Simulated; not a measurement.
## A Hubbard U under G0W0: WS2 (Tungstenite)

How do the start's gap and the G0W0 gap of WS2 (Tungstenite) follow the U on W d?

Calculated with an electronic-structure code; G0W0 on a series of starts, plane waves, PAW.

**1. The starting structure**

The structure is hexagonal, space group P6_3/mmc (No. 194). The conventional cell has a = 3.153 Å, b = 3.153 Å, c = 12.323 Å, α = 90.00°, β = 90.00°, γ = 120.00°. Nearest to W lie 6 S at 2.40 Å. S has 3 W at 2.40 Å nearest. Farther neighbours and most contacts between anions are not listed.

The cell and positions come from the Crystallography Open Database and are kept as given unless a step says otherwise. Spin-orbit coupling is left out unless a step names it.

**2. Start PBE**

Now the one-shot GW correction: screening in the RPA, then the self-energy of the levels asked for. This step takes PAW set soft_1 files.

This step: G0W0 on PBE, plane waves, PAW; PAW set soft_1.

input.yaml reads:

```yaml
crystal:
  lattice:
    - [3.1532, 0.0, 0.0]
    - [-1.5766, 2.7307513032, 0.0]
    - [0.0, 0.0, 12.323]
  atoms:
    - { symbol: W, position: [0.3333333333, 0.6666666667, 0.25] }
    - { symbol: W, position: [0.6666666667, 0.3333333333, 0.75] }
    - { symbol: S, position: [0.3333333333, 0.6666666667, 0.6225] }
    - { symbol: S, position: [0.6666666667, 0.3333333333, 0.1225] }
    - { symbol: S, position: [0.3333333333, 0.6666666667, 0.8775] }
    - { symbol: S, position: [0.6666666667, 0.3333333333, 0.3775] }
kpoints:
  mp_grid: { grid: [6, 6, 2] }
hamiltonian:
  xc: pbe
  pseudopotentials: { kind: paw, paw: { folder: soft_1 } }
scf:
  occupations: { method: fixed }
gw:
  n_empty_bands: 442
  ecut_chi: 150.0
  qp_bands: [v2, c2]
  qp_kpoints: band_edges
  screening: { model: contour_deformation }
```

The run is started by

```sh
$ dft run input.yaml --threads 4 --pin off --max-ram 138240MiB --backend cuda --events-out ev --progress --plain --runs-dir out --devices 1 --max-vram 26GiB
```

Numbers of over 12 decimals in the logs are rounded to 6 here.

Output:

```text
GPUs: using 1 of 1 available (devices: 1).
Engine: dft, x86_64-unknown-linux-gnu
Pseudopotentials: kind: paw
Pseudopotential: W, paw, valence charge 14, recommended cutoff 420 eV (normal), soft_1/W.paw
Pseudopotential: S, paw, valence charge 6, recommended cutoff 420 eV (normal), soft_1/S.paw
Functional definition: PBE
  parameter kappa = 0.804
  parameter beta = 0.066725
  exchange = pbe_x(kappa = kappa, mu = beta*pi^2/3)
  correlation = pbe_c(beta = beta)
device memory: the entry about to start is reckoned to put 1.1 GiB on a device that reports 47.2 GiB free (of which the cap on the GPU budget leaves the run 26.0 GiB)
GPU FFT provider: cuFFT
GPU libraries: cuBLAS 13.8.2, cuFFT 12.4.0, cuSOLVER 12.3.4
Crystal: 6 atoms, lattice volume = 106.108 Å³
Basis set: ecut = 420 eV, 2057 PW (Γ)
Bands: 32, of which v1, the nominal top of the filled ones, is band 26 counted from 1 (25 counted from 0)
Symmetry: 24 space group operations
Space group: P63/mmc (ITA 194), of the structure as read, at distance tolerance 4.7e-5 Å
k-points: 14 of 72
Non-local potential: W, projectors of the file, l = 0: 3, l = 1: 2, l = 2: 2, l = 3: 1
Non-local potential: S, projectors of the file, l = 0: 2, l = 1: 2, l = 2: 1
PAW form: soft (Blöchl's): semilocal exchange-correlation on the pseudo side does not see the compensation charge
PAW one-centre angular grid: W, 590 points (default); XC on 64 Gauss nodes
PAW one-centre angular grid: S, 110 points (default); XC on 64 Gauss nodes
Initial density: superposition of atomic densities (chi_scale 0.1, normalization cell, long waves kept (reshape's long-wave potential 0.03 eV rms))
Initial wavefunctions: pseudopotential atomic-orbital guess
GPU buffer pool allocated for 51840 grid points (all kernels)
GPU transforms: local potential and band sums: pruned to the plane-wave sphere, on 24×24×90
Functional: x = pbe(κ = 0.804, μ = 0.219515), c = pbe(β = 0.066725)
SCF iter   1: F=—  HF=-24385.756816 eV  |F-HF|=—  |Δ(HF+E_count)|=         —  Δρ=4.11e-2  dr2=2.89e0  ethr=3.10e-3  ⟨swp⟩=4.8  Hψ=2062  notcnv=0  defer=30
preconditioner: auto → Resta (q_TF=auto, 2.423 Å⁻¹)  ε∞=7.3  [insulator: Δε(μ)=0.943 eV  Ē_g=8.599 eV  n_scr=26 (ndim 8)  ℏωp=21.6 eV  f_vac=0.001  ε∞_Penn≈7.3]
SCF iter   2: F=—  HF=-24385.169505 eV  |F-HF|=—  |Δ(HF+E_count)|=   5.87e-1  Δρ=2.35e-2  dr2=9.62e-1  ethr=3.10e-3  ⟨swp⟩=2.6  Hψ=711  notcnv=0  defer=46
SCF iter   3: F=—  HF=-24384.931562 eV  |F-HF|=—  |Δ(HF+E_count)|=   2.38e-1  Δρ=4.29e-3  dr2=2.07e-2  ethr=1.85e-3  ⟨swp⟩=2.4  Hψ=714  notcnv=0  defer=45
SCF iter   4: F=—  HF=-24384.934695 eV  |F-HF|=—  |Δ(HF+E_count)|=   3.13e-3  Δρ=1.79e-3  dr2=1.06e-2  ethr=3.99e-5  ⟨swp⟩=2.4  Hψ=861  notcnv=0  defer=54
SCF iter   5: F=—  HF=-24384.933549 eV  |F-HF|=—  |Δ(HF+E_count)|=   1.15e-3  Δρ=7.64e-4  dr2=6.07e-4  ethr=2.05e-5  ⟨swp⟩=2.4  Hψ=614  notcnv=0  defer=54
SCF iter   6: F=—  HF=-24384.933941 eV  |F-HF|=—  |Δ(HF+E_count)|=   3.91e-4  Δρ=2.82e-4  dr2=9.91e-5  ethr=1.17e-6  ⟨swp⟩=2.4  Hψ=854  notcnv=0  defer=54
SCF iter   7: F=—  HF=-24384.934049 eV  |F-HF|=—  |Δ(HF+E_count)|=   1.08e-4  Δρ=6.66e-5  dr2=5.95e-6  ethr=1.91e-7  ⟨swp⟩=2.1  Hψ=682  notcnv=0  defer=37
SCF iter   8: F=—  HF=-24384.934063 eV  |F-HF|=—  |Δ(HF+E_count)|=   1.49e-5  Δρ=1.17e-5  dr2=2.56e-7  ethr=1.14e-8  ⟨swp⟩=2.6  Hψ=720  notcnv=0  defer=42
SCF iter   9: F=-24384.934064 eV  HF=-24384.934064 eV  |F-HF|=3.75e-9  |Δ(HF+E_count)|=   4.10e-7  Δρ=1.85e-6  dr2=3.11e-9  ethr=1.92e-10  ⟨swp⟩=7.4  Hψ=1825  notcnv=0
SCF 1 converged in 9 iterations: F = -24384.934064 eV  dr2 = 3.11e-9
[...]
device memory: the entry about to start is reckoned to put 1.2 GiB (of the 1.3 GiB reckoned in all, the device holds 0.1 GiB already) on a device that reports 47.1 GiB free (of which the cap on the GPU budget leaves the run 25.9 GiB)
NSCF: frozen V_eff on 14 k-points, pencils in batches of 32, up to order 128
[...]
device memory: the entry about to start is reckoned to put 6.3 GiB on a device that reports 47.2 GiB free (of which the cap on the GPU budget leaves the run 26.0 GiB)
NSCF: frozen V_eff on 14 k-points
G₀W₀ screening: q 1/14
[... further progress lines ...]
SCF converged after 9 iterations
Free energy (F): -24384.934064 eV
Harris-Foulkes:  -24384.934064 eV  (|F-HF|=3.75e-9)
Internal energy: -24384.934064 eV  (E = F + TS)
E sigma→0 (E₀):  -24384.934064 eV
Fermi energy:    11.718389 eV
--- Per-component energies (eV) ---
  E_band       = -373.047932
  E_kinetic    = 1270.713731
  E_local      = -3399.924290  (includes V_loc(G=0)·N_el)
  E_nonlocal   = 87.793891
  E_hartree    = 1413.582750
  E_xc         = -892.815275
  E_vxc        = -796.131741  (∫ρ·V_xc dr)
  E_paw        = -19589.520236  (= ΣΔE_a)
  E_vpaw       = -362.666196  (= ΣTr[D̂ρ^β])
  E_aug_tail   = 0.000308  (compensation charges beyond the density's cutoff)
  E_ewald      = -3274.764942
  E_smearing   = -0.000000  (= −TS)
  E_closure    = 0.000000  (closes the sum)
  Σ components = -24384.934064   (vs F -24384.934064, Δ=0.00e0)
--- Band table (eV; the first three rows and the last of 14) ---
  k-point 0: bands = [... 22 lower, 9.5279, 10.2043, 10.4927, 11.7184, 14.0298, 14.0298, 14.0403, 14.0403, ... 2 higher]
  k-point 1: bands = [... 22 lower, 9.5011, 9.5011, 11.4003, 11.4003, 14.0224, 14.0224, 14.0224, 14.0224, ... 2 higher]
  k-point 2: bands = [... 22 lower, 9.3944, 10.2555, 10.4571, 10.8777, 13.2886, 13.7264, 13.8864, 13.9626, ... 2 higher]
  k-point 13: bands = [... 22 lower, 8.6085, 8.6085, 11.0667, 11.0667, 13.0204, 13.0204, 14.3033, 14.3033, ... 2 higher]
--- G₀W₀: contour deformation, 7 samples at zero and on the imaginary axis and 1 off it, 72 q-points, 442 empty bands' worth ---
  eigenvalues of the whole cell's RPA ε∞ on this k-mesh (on a slab, of 1 + 4πα/V) = 5.9183, 13.9252, 13.9252; static W/v taken at q = 0 is 0.075064
  bands read: the sum over 468 bands ends inside a degenerate multiplet in 3 slots, whose members it reads at an even weight; the widest, k=1: bands 467 to 470 (counted from 1) at 2/4 each
  gw.qp_kpoints: band_edges: 10 of 14 stored k-points solved, in 1 pass; an edge of the gap read off the rows below is read off those points alone
    valence top: of the k-points left out ik 6 came nearest to being solved in a further pass, in band 26 (counted from 1, as in the quasiparticle table): it holds the edge there only if its correction is more favourable than any solved in that band by at least 1.527 eV; those differ by 0.064 eV
    conduction bottom: of the k-points left out ik 4 came nearest to being solved in a further pass, in band 27 (counted from 1, as in the quasiparticle table): it holds the edge there only if its correction is more favourable than any solved in that band by at least 0.686 eV; those differ by 0.146 eV
    ik  band        ε_KS         Σx   Σc(E_QP)       V_xc       Z   E_QP_lin       E_QP  E_QP is
     0    25     10.4927   -18.2675     0.9718   -16.9783  0.7506    10.1737    10.1754  root
     0    26     11.7184   -19.4892     0.4280   -18.8031  0.7560    11.4597    11.4603  root
     0    27     14.0298   -13.7537    -4.3699   -18.4034  0.7574    14.3108    14.3096  root
     0    28     14.0298   -13.7537    -4.3699   -18.4034  0.7574    14.3108    14.3096  root
     1    25     11.4003   -19.1962     0.6936   -18.2030  0.7564    11.0997    11.1007  root
     1    26     11.4003   -19.1962     0.6936   -18.2030  0.7564    11.0997    11.1007  root
     1    27     14.0224   -13.7102    -4.3465   -18.3276  0.7568    14.2944    14.2933  root
     1    28     14.0224   -13.7102    -4.3465   -18.3276  0.7568    14.2944    14.2933  root
     2    25     10.4571   -18.8559     1.0489   -17.5037  0.7500    10.1524    10.1539  root
     2    26     10.8777   -19.1754     0.8468   -18.0399  0.7539    10.5878    10.5890  root
     2    27     13.2886   -13.3039    -4.0205   -17.4779  0.7596    13.4425    13.4421  root
     2    28     13.7264   -14.0705    -4.0937   -18.3639  0.7500    13.9268    13.9261  root
     3    25     10.8124   -19.2126     0.9631   -17.9429  0.7534    10.5044    10.5057  root
     3    26     10.8124   -19.2126     0.9631   -17.9429  0.7534    10.5044    10.5057  root
[...]
12    28     13.0202   -15.7335    -3.9523   -19.9058  0.7571    13.2409    13.2403  root
    13    25     11.0667   -18.8498     0.4993   -18.0754  0.7592    10.7907    10.7916  root
    13    26     11.0667   -18.8498     0.4993   -18.0754  0.7592    10.7907    10.7916  root
    13    27     13.0204   -15.7393    -3.9522   -19.9116  0.7571    13.2412    13.2406  root
    13    28     13.0204   -15.7393    -3.9522   -19.9116  0.7571    13.2412    13.2406  root
```

Elapsed: 27 s, on 1 × NVIDIA H100 80GB HBM3 (shared by 3 runs) with 4 threads of AMD EPYC 7R13 (Zen 3), shared host; peak memory 1.7 GiB.

In the SCF lines HF is the Harris–Foulkes energy and dr2 the Hartree energy of the density residual, in eV; the loop may stop once dr2 is under the threshold and the program's other checks hold. Hψ counts applications of the Hamiltonian.

Numbers from this step:

- bands summed: 468
- RPA ε∞ on this mesh (eigenvalues): 5.918, 13.93, 13.93
- plane waves in the screening matrix: 439
- q-points in the mesh: 72
- G0W0 gap on the mesh: 1.370 eV
- k of the valence top: 0, 0, 0
- k of the conduction bottom: 0.1667, 0.1667, 0
- starting gap on the mesh: 0.9782 eV
- Z at the valence top: 0.7560
- Z at the conduction bottom: 0.7674
- least direct G0W0 gap on the computed points: 2.321 eV

The gap on the mesh goes from 0.98 eV to 1.37 eV, a correction of +0.39 eV. Between the two edge states, bare exchange in place of the xc potential would open the gap by 4.62 eV, and correlation takes back 4.23 eV.

**3. Start PBE+U(W-d,1)**

A Hubbard term shifts the chosen shell in the start, and with it the screening and the orbitals.

This step: G0W0 on PBE+U, plane waves, PAW; PAW set soft_1.

Edit input.yaml of step 2 so:

```diff
@@ -16,2 +16,5 @@
   xc: pbe
+  hubbard:
+    projectors: ortho-atomic
+    sites: [{ species: W, l: d, u_eff: 1.0 }]
   pseudopotentials: { kind: paw, paw: { folder: soft_1 } }
```

Output:

```text
GPUs: using 1 of 1 available (devices: 1).
[...]
GPU FFT provider: cuFFT
GPU libraries: cuBLAS 13.8.2, cuFFT 12.4.0, cuSOLVER 12.3.4
Crystal: 6 atoms, lattice volume = 106.108 Å³
Basis set: ecut = 420 eV, 2057 PW (Γ)
Bands: 32, of which v1, the nominal top of the filled ones, is band 26 counted from 1 (25 counted from 0)
Symmetry: 24 space group operations
[...]
k-points: 14 of 72
[...]
GPU buffer pool allocated for 51840 grid points (all kernels)
[...]
SCF iter   1: F=—  HF=-24383.122317 eV  |F-HF|=—  |Δ(HF+E_count)|=         —  Δρ=4.18e-2  dr2=2.65e0  ethr=3.10e-3  ⟨swp⟩=4.8  Hψ=2062  notcnv=0  defer=30
[...]
SCF iter   8: F=-24382.448807 eV  HF=-24382.448807 eV  |F-HF|=5.75e-8  |Δ(HF+E_count)|=   4.77e-6  Δρ=9.42e-6  dr2=9.67e-8  ethr=1.92e-10  ⟨swp⟩=6.1  Hψ=2447  notcnv=0
SCF 1 converged in 8 iterations: F = -24382.448807 eV  dr2 = 9.67e-8
[...]
Occupation matrices written to <dir>
[...]
0    25     10.4544   -18.3060     0.9938   -17.0221  0.7502    10.1628    10.1643  root
     0    26     11.6841   -19.5243     0.4512   -18.8394  0.7558    11.4499    11.4504  root
     0    27     14.0503   -13.7489    -4.3794   -18.3923  0.7572    14.3154    14.3143  root
     0    28     14.0503   -13.7489    -4.3794   -18.3923  0.7572    14.3154    14.3143  root
     1    25     11.3697   -19.2314     0.7172   -18.2358  0.7562    11.0904    11.0913  root
     1    26     11.3697   -19.2314     0.7172   -18.2358  0.7562    11.0904    11.0913  root
     1    27     14.0405   -13.7149    -4.3493   -18.3194  0.7562    14.2967    14.2957  root
     1    28     14.0405   -13.7149    -4.3493   -18.3194  0.7562    14.2967    14.2957  root
[...]
13    25     11.0529   -18.8450     0.4898   -18.0886  0.7591    10.7856    10.7864  root
    13    26     11.0529   -18.8450     0.4898   -18.0886  0.7591    10.7856    10.7864  root
    13    27     12.9715   -15.7811    -3.9318   -19.9674  0.7572    13.2269    13.2260  root
    13    28     12.9715   -15.7811    -3.9318   -19.9674  0.7572    13.2269    13.2260  root
[key lines of the parts left out:]
SCF converged after 8 iterations
Free energy (F): -24382.448807 eV
Fermi energy:    11.684063 eV
```

The job ended after 23 s (1 × NVIDIA H100 80GB HBM3 (shared by 3 runs) with 4 threads; peak memory 1.7 GiB; 40 s of CPU time).

This step gave:

```yaml
bands_summed: 468
rpa_eps_infinity_on_this_mesh_eigenvalues: 5.924, 13.99, 13.99
plane_waves_in_the_screening_matrix: 439
q_points_in_the_mesh: 72
g0w0_gap_on_the_mesh: 1.375 eV
k_of_the_valence_top: 0, 0, 0
k_of_the_conduction_bottom: 0.1667, 0.1667, 0
starting_gap_on_the_mesh: 0.9995 eV
z_at_the_valence_top: 0.7558
z_at_the_conduction_bottom: 0.7673
least_direct_g0w0_gap_on_the_computed_points: 2.311 eV
```

Against the run with 6×6×2 mesh, 442 empty bands, screening to 150 eV, PAW set soft_1 files on PBE, the gap moves by +0.005 eV, while the start moved by +0.02 eV.

**4. Start PBE+U(W-d,4)**

Edit input.yaml of step 3 so:

```diff
@@ -18,3 +18,3 @@
     projectors: ortho-atomic
-    sites: [{ species: W, l: d, u_eff: 1.0 }]
+    sites: [{ species: W, l: d, u_eff: 4.0 }]
   pseudopotentials: { kind: paw, paw: { folder: soft_1 } }
```

Output:

```text
GPUs: using 1 of 1 available (devices: 1).
[...]
GPU FFT provider: cuFFT
GPU libraries: cuBLAS 13.8.2, cuFFT 12.4.0, cuSOLVER 12.3.4
Crystal: 6 atoms, lattice volume = 106.108 Å³
Basis set: ecut = 420 eV, 2057 PW (Γ)
Bands: 32, of which v1, the nominal top of the filled ones, is band 26 counted from 1 (25 counted from 0)
Symmetry: 24 space group operations
[...]
k-points: 14 of 72
[...]
1    28     14.1007   -13.7848    -4.3302   -18.3168  0.7508    14.3032    14.3024  root
[...]
13    25     11.0108   -18.8072     0.4427   -18.1224  0.7582    10.7680    10.7687  root
    13    26     11.0108   -18.8072     0.4427   -18.1224  0.7582    10.7680    10.7687  root
    13    27     12.7652   -15.9618    -3.8379   -20.1976  0.7571    13.1653    13.1630  root
    13    28     12.7652   -15.9618    -3.8379   -20.1976  0.7571    13.1653    13.1630  root
[key lines of the parts left out:]
SCF converged after 8 iterations
Free energy (F): -24375.006481 eV
Fermi energy:    11.542608 eV
```

It took 27 s on 1 × NVIDIA H100 80GB HBM3 (shared by 3 runs) with 4 threads; peak memory 1.7 GiB; 41 s of CPU time.

This step gave:

| Item | Value |
| --- | --- |
| bands summed | 468 |
| RPA ε∞ on this mesh (eigenvalues) | 5.950, 14.44, 14.44 |
| plane waves in the screening matrix | 439 |
| G0W0 gap on the mesh | 1.395 eV |
| k of the valence top | 0, 0, 0 |
| k of the conduction bottom | 0.1667, 0.1667, 0 |
| starting gap on the mesh | 1.095 eV |
| least direct G0W0 gap on the computed points | 2.266 eV |

Against the run with 6×6×2 mesh, 442 empty bands, screening to 150 eV, PAW set soft_1 files on PBE+U(W-d,1), the gap moves by +0.02 eV, while the start moved by +0.10 eV.

**5. Start PBE+U(W-d,8)**

Edit input.yaml of step 4 so:

```diff
@@ -18,3 +18,3 @@
     projectors: ortho-atomic
-    sites: [{ species: W, l: d, u_eff: 4.0 }]
+    sites: [{ species: W, l: d, u_eff: 8.0 }]
   pseudopotentials: { kind: paw, paw: { folder: soft_1 } }
```

Output:

```text
GPUs: using 1 of 1 available (devices: 1).
[...]
GPU FFT provider: cuFFT
GPU libraries: cuBLAS 13.8.2, cuFFT 12.4.0, cuSOLVER 12.3.4
Crystal: 6 atoms, lattice volume = 106.108 Å³
Basis set: ecut = 420 eV, 2057 PW (Γ)
Bands: 32, of which v1, the nominal top of the filled ones, is band 26 counted from 1 (25 counted from 0)
Symmetry: 24 space group operations
[...]
k-points: 14 of 72
[...]
1    28     14.1671   -13.8622    -4.3684   -18.3724  0.7210    14.3097    14.3089  root
[...]
13    25     11.0213   -18.5087     0.2263   -18.0299  0.7422    10.7668    10.7688  root
    13    26     11.0213   -18.5087     0.2263   -18.0299  0.7422    10.7668    10.7688  root
    13    27     12.1013   -16.5851    -3.5145   -20.8794  0.7433    12.9227    12.8810  root
    13    28     12.1013   -16.5851    -3.5145   -20.8794  0.7433    12.9227    12.8810  root
[key lines of the parts left out:]
SCF converged after 10 iterations
Free energy (F): -24365.154481 eV
Fermi energy:    11.135933 eV
```

The job ended after 34 s (1 × NVIDIA H100 80GB HBM3 (shared by 3 runs) with 4 threads; peak memory 1.9 GiB).

Numbers from this step:

* bands summed: 468
* RPA ε∞ on this mesh (eigenvalues): 6.023, 23.63, 23.63
* plane waves in the screening matrix: 439
* G0W0 gap on the mesh: 1.433 eV
* k of the valence top: 0, 0, 0
* k of the conduction bottom: 0.1667, 0.1667, 0
* starting gap on the mesh: 0.9653 eV
* least direct G0W0 gap on the computed points: 1.984 eV

Against the run with 6×6×2 mesh, 442 empty bands, screening to 150 eV, PAW set soft_1 files on PBE+U(W-d,4), the gap moves by +0.04 eV, while the start moved by −0.13 eV.

**6. The series**

All with 6×6×2 mesh, 442 empty bands, screening to 150 eV, PAW set soft_1 files. Times are wall times on 1 × NVIDIA H100 80GB HBM3 (shared by 3 runs) with 4 threads of AMD EPYC 7R13 (Zen 3), shared host, good to a factor of about two.

| U on W d (eV) | starting gap (eV) | G0W0 gap (eV) | shift (eV) | mean RPA ε∞ | time |
| --- | --- | --- | --- | --- | --- |
| 0 | 0.98 | 1.37 | +0.39 | 11.26 | 27 s |
| 1 | 1.00 | 1.37 | +0.38 | 11.30 | 23 s |
| 4 | 1.10 | 1.40 | +0.30 | 11.61 | 27 s |
| 8 | 0.97 | 1.43 | +0.47 | 17.76 | 34 s |

**7. What came out**

* PBE: start 0.98 eV, G0W0 1.37 eV
* PBE+U(W-d,1): start 1.00 eV, G0W0 1.37 eV
* PBE+U(W-d,4): start 1.10 eV, G0W0 1.40 eV
* PBE+U(W-d,8): start 0.97 eV, G0W0 1.43 eV
* known limits: not at the basis limit; no spin-orbit coupling; coarse k mesh

From 0 to 8 eV the starting gap changes by −0.01 eV and the G0W0 gap by +0.06 eV, while the mean ε∞ goes from 11.26 to 17.76. The correction stays positive over the whole series, so no start here reproduces itself. Bands and cutoff are finite, so the gap is not at the basis limit. The miss can reach some tenths of an eV and take either sign; the mesh is an error of its own. The 6×6×2 mesh is coarse for this cell (its supercell is 19 Å along the shortest edge). The RPA ε∞ on it, from the PBE start, is 5.92 and 13.93; such meshes misread the long-range screening, most where the gap is narrow. The many-body steps are scalar-relativistic: spin-orbit coupling is not in them.

[Paths, hosts, dates, memory and timing lines, banners, echoed tables and standing remarks are left out of the program output.]

[Logs are printed without paths, hosts, clocks, repeated set-up lines and the standing remarks that a program may print on its own settings, such as how far it seeks lower states.]

[Runs of the session that timed out or met a known fault of the program may be left out.]

[Cells called generated may have been cut or substituted from an entry of the Crystallography Open Database or the Materials Project.]

[Hosts, paths, dates, database ids (printed as entryN), source tags and the programs' standing remarks are cut or masked in the printed files.]
